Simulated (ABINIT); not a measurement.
## Gallium (Cmce): zone-centre phonons

Aim: the zone-centre modes of Gallium (Cmce).

Method: DFT LDA, scalar-relativistic, plane waves, HGH norm-conserving pseudopotentials, in ABINIT 10.8.3.

### Step 1. Starting point

The structure is orthorhombic, space group Cmce (No. 64). Conventional cell: a = 4.523 Å, b = 7.661 Å, c = 4.524 Å, α = 90.00°, β = 90.00°, γ = 90.00°. Nearest to Ga lie 5 Ga at 2.48 to 2.73 Å.

### Step 2. A first look

A first run with smearing and empty bands tells whether the crystal has a gap, which decides between fixed occupations and smearing later on.

The input, probe.abi:

```
# ground state
tolvrs 1.0d-08
prtden 1
prtwf 1

# basis, mesh and filling
ecut 20.0
ixc 7
ngkpt 6 6 4
nshiftk 1
shiftk 0.0 0.0 0.0
istwfk *1
occopt 7
tsmear 0.005
nband 12
nstep 100
diemac 9.0
prtebands 0
prtgsr 0
useylm 1

# cell and atoms
acell 8.406013411 8.406013411 8.549120988
rprim 
    0.5083998112 -0.8611211483 0.0
    0.5083998112 0.8611211483 0.0
    0.0 0.0 1.0
ntypat 1
znucl 31
natom 4
typat 1 1 1 1
xred 
    0.8451000000 0.1549000000 0.0810000000
    0.6549000000 0.3451000000 0.5810000000
    0.1549000000 0.8451000000 0.9190000000
    0.3451000000 0.6549000000 0.4190000000
pp_dirpath "./pseudo"
pseudos "Ga.hgh"
```

Run with:

```sh
> OMP_NUM_THREADS=1 mpirun -n 16 abinit probe.abi > probe.log
```

Numbers of over 12 decimals in the logs are rounded to 6 here.

probe.abo, the main output file:

```text
[banners, grids, parts of the stress and lines that vanish by symmetry left out]
- input  file    -> probe.abi
- output file    -> probe.abo
- root for input  files -> probei
[...]
Symmetries : space group Cm c a (# 64); Bravais oC (1-face-center ortho.)
[...]
mpw =        2298          nfft =       46656          nkpt =          39
[...]
== DATASET  1 ==================================================================
[...]
-    --> not optimal distribution: autoparal keyword recommended in input file <--
[...]
cutoff_energies: {ecut:  20.0, pawecutdg:  -1.0, }
[...]
Exchange-correlation functional for the present dataset will be:
  LDA: Perdew-Wang 92 LSD fit to Ceperley-Alder data - ixc=7
[...]
ETOT  1  -9.024079    -9.024E+00 8.742E-03 8.846E+00
 ETOT  2  -9.031113    -7.035E-03 8.418E-04 2.055E-01
 ETOT  3  -9.031132    -1.870E-05 2.461E-04 3.038E-03
 ETOT  4  -9.031133    -4.961E-07 1.579E-04 5.434E-05
 ETOT  5  -9.031133    -7.473E-09 2.183E-04 4.511E-07
 ETOT  6  -9.031133    -4.836E-11 4.058E-05 2.366E-09
 At SCF step    6       vres2   =  2.37E-09 < tolvrs=  1.00E-08 =>converged.
[...]
sigma(1 1)=  2.16194794E-04  sigma(3 2)=  0.00000000E+00
  sigma(2 2)=  2.26175599E-04  sigma(3 1)=  0.00000000E+00
  sigma(3 3)=  1.95658454E-04  sigma(2 1)=  0.00000000E+00
[...]
convergence: {deltae: -4.836E-11, res2:  2.366E-09, residm:  4.058E-05, diffor: null, }
etotal    :  -9.03113256E+00
[...]
sigma(1 1)=  2.16194794E-04  sigma(3 2)=  0.00000000E+00
  sigma(2 2)=  2.26175599E-04  sigma(3 1)=  0.00000000E+00
  sigma(3 3)=  1.95658454E-04  sigma(2 1)=  0.00000000E+00
[...]
- sigma(1 1)=  6.36067043E+00  sigma(3 2)=  0.00000000E+00
- sigma(2 2)=  6.65431586E+00  sigma(3 1)=  0.00000000E+00
- sigma(3 3)=  5.75647046E+00  sigma(2 1)=  0.00000000E+00
[...]
fcart     -1.8973230991E-19  1.9146800484E-03  4.4820906839E-04
           strten      2.1619479374E-04  2.2617559888E-04  1.9565845419E-04
================================================================================

[key lines of the parts left out:]
pressure_GPa:  -6.2572E+00
```

Wall time 2.6 s (16 MPI ranks of Arm Neoverse V1, shared host).

Numbers from this step:

```yaml
volume_per_atom: 19.59 Å³
pressure: -6.257 GPa
gap_on_the_k_mesh: 0 eV
```

No gap opens on this mesh, so smearing is kept; the printed pressure holds the stress of the finite basis too.

### Step 3. Relaxing the cell and atoms

The harmonic expansion needs vanishing forces, and a free crystal bears no stress, so cell and atoms are brought to rest. Stress is more sensitive to the basis than forces are: the last 3 Ha under the cutoff are smoothed with ecutsm, and the cutoff is raised above that of the later runs.

The input, relax.abi:

```
# relaxation
ionmov 2
optcell 2
dilatmx 1.08
ntime 40
tolmxf 1.0d-05
tolvrs 1.0d-14
prtwf 0
prtden 0
chksymtnons 0

# basis, mesh and filling
ecut 26.0
ecutsm 3.0
ixc 7
ngkpt 10 10 8
nshiftk 1
shiftk 0.0 0.0 0.0
istwfk *1
occopt 7
tsmear 0.01
nband 12
nstep 100
diemac 1000000.0
prtebands 0
prtgsr 0
useylm 1

# cell and atoms
acell 8.406013411 8.406013411 8.549120988
rprim 
    0.5083998112 -0.8611211483 0.0
    0.5083998112 0.8611211483 0.0
    0.0 0.0 1.0
ntypat 1
znucl 31
natom 4
typat 1 1 1 1
xred 
    0.8451000000 0.1549000000 0.0810000000
    0.6549000000 0.3451000000 0.5810000000
    0.1549000000 0.8451000000 0.9190000000
    0.3451000000 0.6549000000 0.4190000000
pp_dirpath "./pseudo"
pseudos "Ga.hgh"
```

Run with:

```sh
> OMP_NUM_THREADS=1 mpirun -n 16 abinit relax.abi > relax.log
```

relax.abo, the main output file:

```text
[banners, grids, parts of the stress and lines that vanish by symmetry left out]
- input  file    -> relax.abi
- output file    -> relax.abo
- root for input  files -> relaxi
[...]
Symmetries : space group Cm c a (# 64); Bravais oC (1-face-center ortho.)
[...]
mpw =        4254          nfft =       91125          nkpt =         155
[...]
== DATASET  1 ==================================================================
[...]
cutoff_energies: {ecut:  26.0, pawecutdg:  -1.0, }
[...]
Exchange-correlation functional for the present dataset will be:
  LDA: Perdew-Wang 92 LSD fit to Ceperley-Alder data - ixc=7
[...]
ETOT  1  -9.021408    -9.021E+00 1.657E-02 1.730E+01
 ETOT  2  -9.029305    -7.897E-03 2.589E-03 4.756E-01
 ETOT  3  -9.029328    -2.337E-05 1.202E-04 1.221E-02
 ETOT  4  -9.029329    -1.043E-06 1.296E-04 2.098E-04
 ETOT  5  -9.029329    -1.591E-08 2.422E-04 8.712E-07
[...]
At SCF step   10       vres2   =  2.73E-16 < tolvrs=  1.00E-14 =>converged.
[...]
sigma(1 1)=  1.98486472E-04  sigma(3 2)=  0.00000000E+00
  sigma(2 2)=  2.27557947E-04  sigma(3 1)=  0.00000000E+00
  sigma(3 3)=  2.10595573E-04  sigma(2 1)=  0.00000000E+00
[...]
convergence: {deltae:  9.948E-14, res2:  2.734E-16, residm:  4.677E-06, diffor: null, }
etotal    :  -9.02932932E+00
[...]
ETOT  1  -9.031342    -9.031E+00 1.710E+02 1.781E-01
[...]
At SCF step    8       vres2   =  7.15E-16 < tolvrs=  1.00E-14 =>converged.
[...]
sigma(1 1)=  1.75870623E-04  sigma(3 2)=  0.00000000E+00
  sigma(2 2)=  2.00321424E-04  sigma(3 1)=  0.00000000E+00
  sigma(3 3)=  1.85927853E-04  sigma(2 1)=  0.00000000E+00
[...]
convergence: {deltae:  4.441E-14, res2:  7.148E-16, residm:  2.063E-06, diffor: null, }
etotal    :  -9.03135875E+00
[...]
ETOT  1  -9.035570    -9.036E+00 9.692E+02 7.097E+00
[...]
At SCF step    9       vres2   =  1.14E-16 < tolvrs=  1.00E-14 =>converged.
[...]
sigma(1 1)= -4.74656013E-05  sigma(3 2)=  0.00000000E+00
  sigma(2 2)= -7.92304450E-05  sigma(3 1)=  0.00000000E+00
  sigma(3 3)= -6.74265321E-05  sigma(2 1)=  0.00000000E+00
[...]
convergence: {deltae: -3.020E-14, res2:  1.142E-16, residm:  2.487E-04, diffor: null, }
etotal    :  -9.03620766E+00
[...]
ETOT  1  -9.036546    -9.037E+00 4.048E-04 3.729E-01
[...]
At SCF step    8       vres2   =  1.12E-15 < tolvrs=  1.00E-14 =>converged.
[...]
sigma(1 1)=  1.84178381E-05  sigma(3 2)=  0.00000000E+00
  sigma(2 2)=  6.21781453E-06  sigma(3 1)=  0.00000000E+00
  sigma(3 3)=  8.59442755E-06  sigma(2 1)=  0.00000000E+00
[...]
convergence: {deltae: -5.329E-15, res2:  1.119E-15, residm:  1.964E-07, diffor: null, }
etotal    :  -9.03658038E+00
[...]
ETOT  1  -9.036593    -9.037E+00 2.508E-02 9.462E-03
[...]
sigma(1 1)=  8.87808243E-06  sigma(3 2)=  0.00000000E+00
  sigma(2 2)= -4.19632921E-06  sigma(3 1)=  0.00000000E+00
[...]
convergence: {deltae: -8.882E-15, res2:  2.864E-15, residm:  1.725E-10, diffor: null, }
etotal    :  -9.03659434E+00
[...]
ETOT  1  -9.036597    -9.037E+00 8.969E-06 8.170E-04
[...]
convergence: {deltae:  7.816E-14, res2:  2.381E-16, residm:  5.668E-10, diffor: null, }
etotal    :  -9.03659736E+00
[...]
ETOT  1  -9.036607    -9.037E+00 3.519E+00 1.447E-02
[...]
convergence: {deltae: -8.527E-14, res2:  5.804E-15, residm:  1.567E-08, diffor: null, }
etotal    :  -9.03660859E+00
[...]
ETOT  1  -9.036614    -9.037E+00 7.845E-01 6.629E-03
[...]
convergence: {deltae: -6.217E-14, res2:  6.332E-15, residm:  7.827E-09, diffor: null, }
etotal    :  -9.03661530E+00
[...]
ETOT  1  -9.036619    -9.037E+00 1.157E-05 3.756E-03
[...]
convergence: {deltae:  8.171E-14, res2:  4.308E-15, residm:  2.908E-09, diffor: null, }
etotal    :  -9.03661948E+00
[...]
ETOT  1  -9.036621    -9.037E+00 1.224E-07 2.264E-03
[...]
convergence: {deltae:  8.882E-15, res2:  1.016E-15, residm:  4.505E-10, diffor: null, }
etotal    :  -9.03662131E+00
[...]
convergence: {deltae: -4.619E-14, res2:  9.795E-16, residm:  5.888E-10, diffor: null, }
etotal    :  -9.03662286E+00
[...]
convergence: {deltae: -2.487E-14, res2:  5.097E-16, residm:  7.411E-10, diffor: null, }
etotal    :  -9.03662396E+00
[...]
convergence: {deltae: -1.599E-14, res2:  1.676E-16, residm:  3.552E-10, diffor: null, }
etotal    :  -9.03662454E+00
[...]
convergence: {deltae: -4.796E-14, res2:  1.165E-16, residm:  2.611E-10, diffor: null, }
etotal    :  -9.03662491E+00
[...]
convergence: {deltae:  7.105E-15, res2:  2.397E-16, residm:  2.978E-10, diffor: null, }
etotal    :  -9.03662534E+00
[...]
convergence: {deltae: -1.599E-14, res2:  7.598E-15, residm:  7.297E-11, diffor: null, }
etotal    :  -9.03662576E+00
[...]
convergence: {deltae: -1.226E-13, res2:  1.414E-16, residm:  2.586E-11, diffor: null, }
etotal    :  -9.03662598E+00
[...]
ETOT  1  -9.036626    -9.037E+00 2.301E-09 1.828E-05
[...]
convergence: {deltae: -2.842E-14, res2:  2.162E-15, residm:  1.787E-11, diffor: null, }
etotal    :  -9.03662605E+00
[...]
ETOT  1  -9.036626    -9.037E+00 3.426E-09 1.088E-05
[...]
convergence: {deltae:  3.553E-15, res2:  1.177E-15, residm:  2.733E-11, diffor: null, }
etotal    :  -9.03662611E+00
[...]
ETOT  1  -9.036626    -9.037E+00 3.729E-08 2.597E-05
[...]
convergence: {deltae:  9.415E-14, res2:  3.223E-15, residm:  1.390E-10, diffor: null, }
etotal    :  -9.03662621E+00
[...]
ETOT  1  -9.036626    -9.037E+00 1.528E-03 3.237E-05
[...]
convergence: {deltae: -5.507E-14, res2:  8.995E-15, residm:  3.094E-10, diffor: null, }
etotal    :  -9.03662633E+00
[...]
ETOT  1  -9.036626    -9.037E+00 3.187E-04 1.559E-05
[...]
At SCF step    6       vres2   =  5.45E-15 < tolvrs=  1.00E-14 =>converged.
[...]
sigma(2 2)=  4.61839379E-07  sigma(3 1)=  0.00000000E+00
  sigma(3 3)=  3.70498350E-07  sigma(2 1)=  0.00000000E+00
[...]
convergence: {deltae: -1.421E-14, res2:  5.453E-15, residm:  1.607E-10, diffor: null, }
etotal    :  -9.03662640E+00
[...]
ETOT  1  -9.036626    -9.037E+00 3.076E-07 4.277E-06
[...]
ETOT  5  -9.036626    -4.086E-14 4.345E-11 9.596E-14
 ETOT  6  -9.036626     9.415E-14 9.046E-12 6.633E-16
 At SCF step    6       vres2   =  6.63E-16 < tolvrs=  1.00E-14 =>converged.
[...]
sigma(1 1)=  9.17503026E-08  sigma(3 2)=  0.00000000E+00
  sigma(2 2)=  9.57594208E-08  sigma(3 1)=  0.00000000E+00
  sigma(3 3)=  4.78494514E-08  sigma(2 1)=  0.00000000E+00
[...]
convergence: {deltae:  9.415E-14, res2:  6.633E-16, residm:  9.046E-12, diffor: null, }
etotal    :  -9.03662641E+00
[...]
At Broyd/MD step  23, gradients are converged :
[...]
sigma(1 1)=  9.17503026E-08  sigma(3 2)=  0.00000000E+00
  sigma(2 2)=  9.57594208E-08  sigma(3 1)=  0.00000000E+00
  sigma(3 3)=  4.78494514E-08  sigma(2 1)=  0.00000000E+00
[...]
- sigma(1 1)=  2.69938710E-03  sigma(3 2)=  0.00000000E+00
- sigma(2 2)=  2.81733943E-03  sigma(3 1)=  0.00000000E+00
- sigma(3 3)=  1.40777946E-03  sigma(2 1)=  0.00000000E+00
[...]
fcart     -1.3749285821E-22  3.2543028296E-06 -4.1913118008E-07
           strten      9.1750302649E-08  9.5759420771E-08  4.7849451444E-08
================================================================================

[key lines of the parts left out:]
pressure_GPa:  -2.3082E-03
Total energy (etotal) [Ha]= -9.03662641260744E+00
```

Elapsed: 4.9 min, on 16 MPI ranks; 79 min of CPU time.

The steps of the relaxation (22 of 23):

```tsv
step	energy less that of the first step (eV)	largest force (eV/Å)	volume (Å³)
1	0.0000	0.1029	78.38
2	-0.0552	0.0875	76.89
3	-0.1872	0.0482	67.73
4	-0.1973	0.0287	69.81
5	-0.1977	0.0295	69.50
6	-0.1978	0.0288	69.45
7	-0.1981	0.0241	69.31
8	-0.1983	0.0191	69.30
9	-0.1984	0.0125	69.37
10	-0.1984	0.0073	69.43
11	-0.1985	0.0063	69.46
13	-0.1985	0.0123	69.42
14	-0.1985	0.0110	69.40
15	-0.1985	0.0074	69.38
16	-0.1985	0.0030	69.39
17	-0.1986	0.0030	69.41
18	-0.1986	0.0032	69.42
19	-0.1986	0.0028	69.43
20	-0.1986	0.0019	69.44
21	-0.1986	0.0006	69.44
22	-0.1986	0.0003	69.43
23	-0.1986	0.0002	69.43
```

```tsv
conventional cell, symmetrised	before	after	change
a (Å)	4.523	4.337	-4.1 %
b (Å)	7.661	7.343	-4.2 %
c (Å)	4.524	4.360	-3.6 %
volume (Å³/atom)	19.59	17.36	-11.4 %
```

The atoms that moved most (Å, as changes of fractional coordinates times the final cell):

```tsv
atom	dx	dy	dz	length
Ga2	0.000	-0.003	0.012	0.012
Ga3	0.000	-0.003	-0.012	0.012
Ga4	0.000	0.003	-0.012	0.012
Ga1	0.000	0.003	0.012	0.012
```

The relaxed structure:

```xyz
4
Lattice="2.1687 -3.6715 0.0000 2.1687 3.6715 0.0000 0.0000 0.0000 4.3596" Properties=species:S:1:pos:R:3 pbc="T T T"
Ga    2.1687   -2.5307    0.3650
Ga    2.1687   -1.1408    2.5448
Ga    2.1687    2.5307    3.9946
Ga    2.1687    1.1408    1.8148
```

Read from the output:

| Property | Result |
| --- | --- |
| volume per atom | 17.36 Å³ |
| pressure | -0.002308 GPa |

The volume changes by -11.4 % in this run and stands -11.4 % from the first cell.

### Step 4. Self-consistent run for the response

The response is built on these wavefunctions, so the potential is converged far more tightly than an energy would need. Smearing stays on, as the first look found no gap above 0.3 eV.

The input, gs.abi:

```
# ground state
tolvrs 1.0d-16
prtden 1
prtwf 1

# basis, mesh and filling
ecut 20.0
ixc 7
ngkpt 10 10 8
nshiftk 1
shiftk 0.0 0.0 0.0
istwfk *1
occopt 7
tsmear 0.01
nband 12
nstep 100
diemac 1000000.0
prtebands 0
prtgsr 0
useylm 1

# cell and atoms
acell 8.058175174 8.058175174 8.238441381
rprim 
    0.508583308 -0.8610127867 0.0
    0.508583308 0.8610127867 0.0
    0.0 0.0 1.0
ntypat 1
znucl 31
natom 4
typat 1 1 1 1
xred 
    0.8446426043 0.1553573957 0.0837144288
    0.6553573957 0.3446426043 0.5837144288
    0.1553573957 0.8446426043 0.9162855712
    0.3446426043 0.6553573957 0.4162855712
pp_dirpath "./pseudo"
pseudos "Ga.hgh"
```

Run with:

```sh
> OMP_NUM_THREADS=1 mpirun -n 16 abinit gs.abi > gs.log
```

gs.abo, the main output file:

```text
[banners, grids, parts of the stress and lines that vanish by symmetry left out]
- input  file    -> gs.abi
- output file    -> gs.abo
- root for input  files -> gsi
[...]
Symmetries : space group Cm c a (# 64); Bravais oC (1-face-center ortho.)
[...]
mpw =        2021          nfft =       46656          nkpt =         155
[...]
== DATASET  1 ==================================================================
[...]
cutoff_energies: {ecut:  20.0, pawecutdg:  -1.0, }
[...]
Exchange-correlation functional for the present dataset will be:
  LDA: Perdew-Wang 92 LSD fit to Ceperley-Alder data - ixc=7
[...]
ETOT  1  -9.029840    -9.030E+00 2.048E-02 9.724E+00
 ETOT  2  -9.036598    -6.758E-03 6.321E-04 2.735E-01
 ETOT  3  -9.036623    -2.502E-05 1.407E-04 5.929E-03
 ETOT  4  -9.036624    -9.449E-07 1.642E-04 7.254E-05
 ETOT  5  -9.036624    -1.026E-08 5.991E-05 3.256E-07
[...]
ETOT  9  -9.036624    -1.599E-14 4.309E-05 2.388E-15
 ETOT 10  -9.036624     2.132E-14 1.919E-05 3.453E-18
 At SCF step   10       vres2   =  3.45E-18 < tolvrs=  1.00E-16 =>converged.
[...]
sigma(1 1)=  1.20590525E-07  sigma(3 2)=  0.00000000E+00
  sigma(2 2)=  1.30955153E-07  sigma(3 1)=  0.00000000E+00
  sigma(3 3)=  7.90731386E-08  sigma(2 1)=  0.00000000E+00
[...]
convergence: {deltae:  2.132E-14, res2:  3.453E-18, residm:  1.919E-05, diffor: null, }
etotal    :  -9.03662399E+00
[...]
sigma(1 1)=  1.20590525E-07  sigma(3 2)=  0.00000000E+00
  sigma(2 2)=  1.30955153E-07  sigma(3 1)=  0.00000000E+00
  sigma(3 3)=  7.90731386E-08  sigma(2 1)=  0.00000000E+00
[...]
- sigma(1 1)=  3.54789572E-03  sigma(3 2)=  0.00000000E+00
- sigma(2 2)=  3.85283363E-03  sigma(3 1)=  0.00000000E+00
- sigma(3 3)=  2.32641206E-03  sigma(2 1)=  0.00000000E+00
[...]
fcart      3.0070513648E-22  3.0331377413E-06 -5.5270731207E-07
           strten      1.2059052459E-07  1.3095515340E-07  7.9073138573E-08
================================================================================

[key lines of the parts left out:]
pressure_GPa:  -3.2424E-03
```

Run time: 8.4 s. Hardware: 16 MPI ranks.

Numbers from this step:

| Item | Value |
| --- | --- |
| pressure | -0.003242 GPa |

The cell stands at -0.0032 GPa, close enough for phonons.

[end of part 1 of 3]

[Host names and launcher messages were left out of these logs when they were recorded.]

[Logs are printed without paths, hosts, clocks, repeated set-up lines and the standing remarks that a program may print on its own settings, such as how far it seeks lower states.]

[Hosts, paths, dates, database ids (printed as entryN), source tags and the programs' standing remarks are cut or masked in the printed files.]
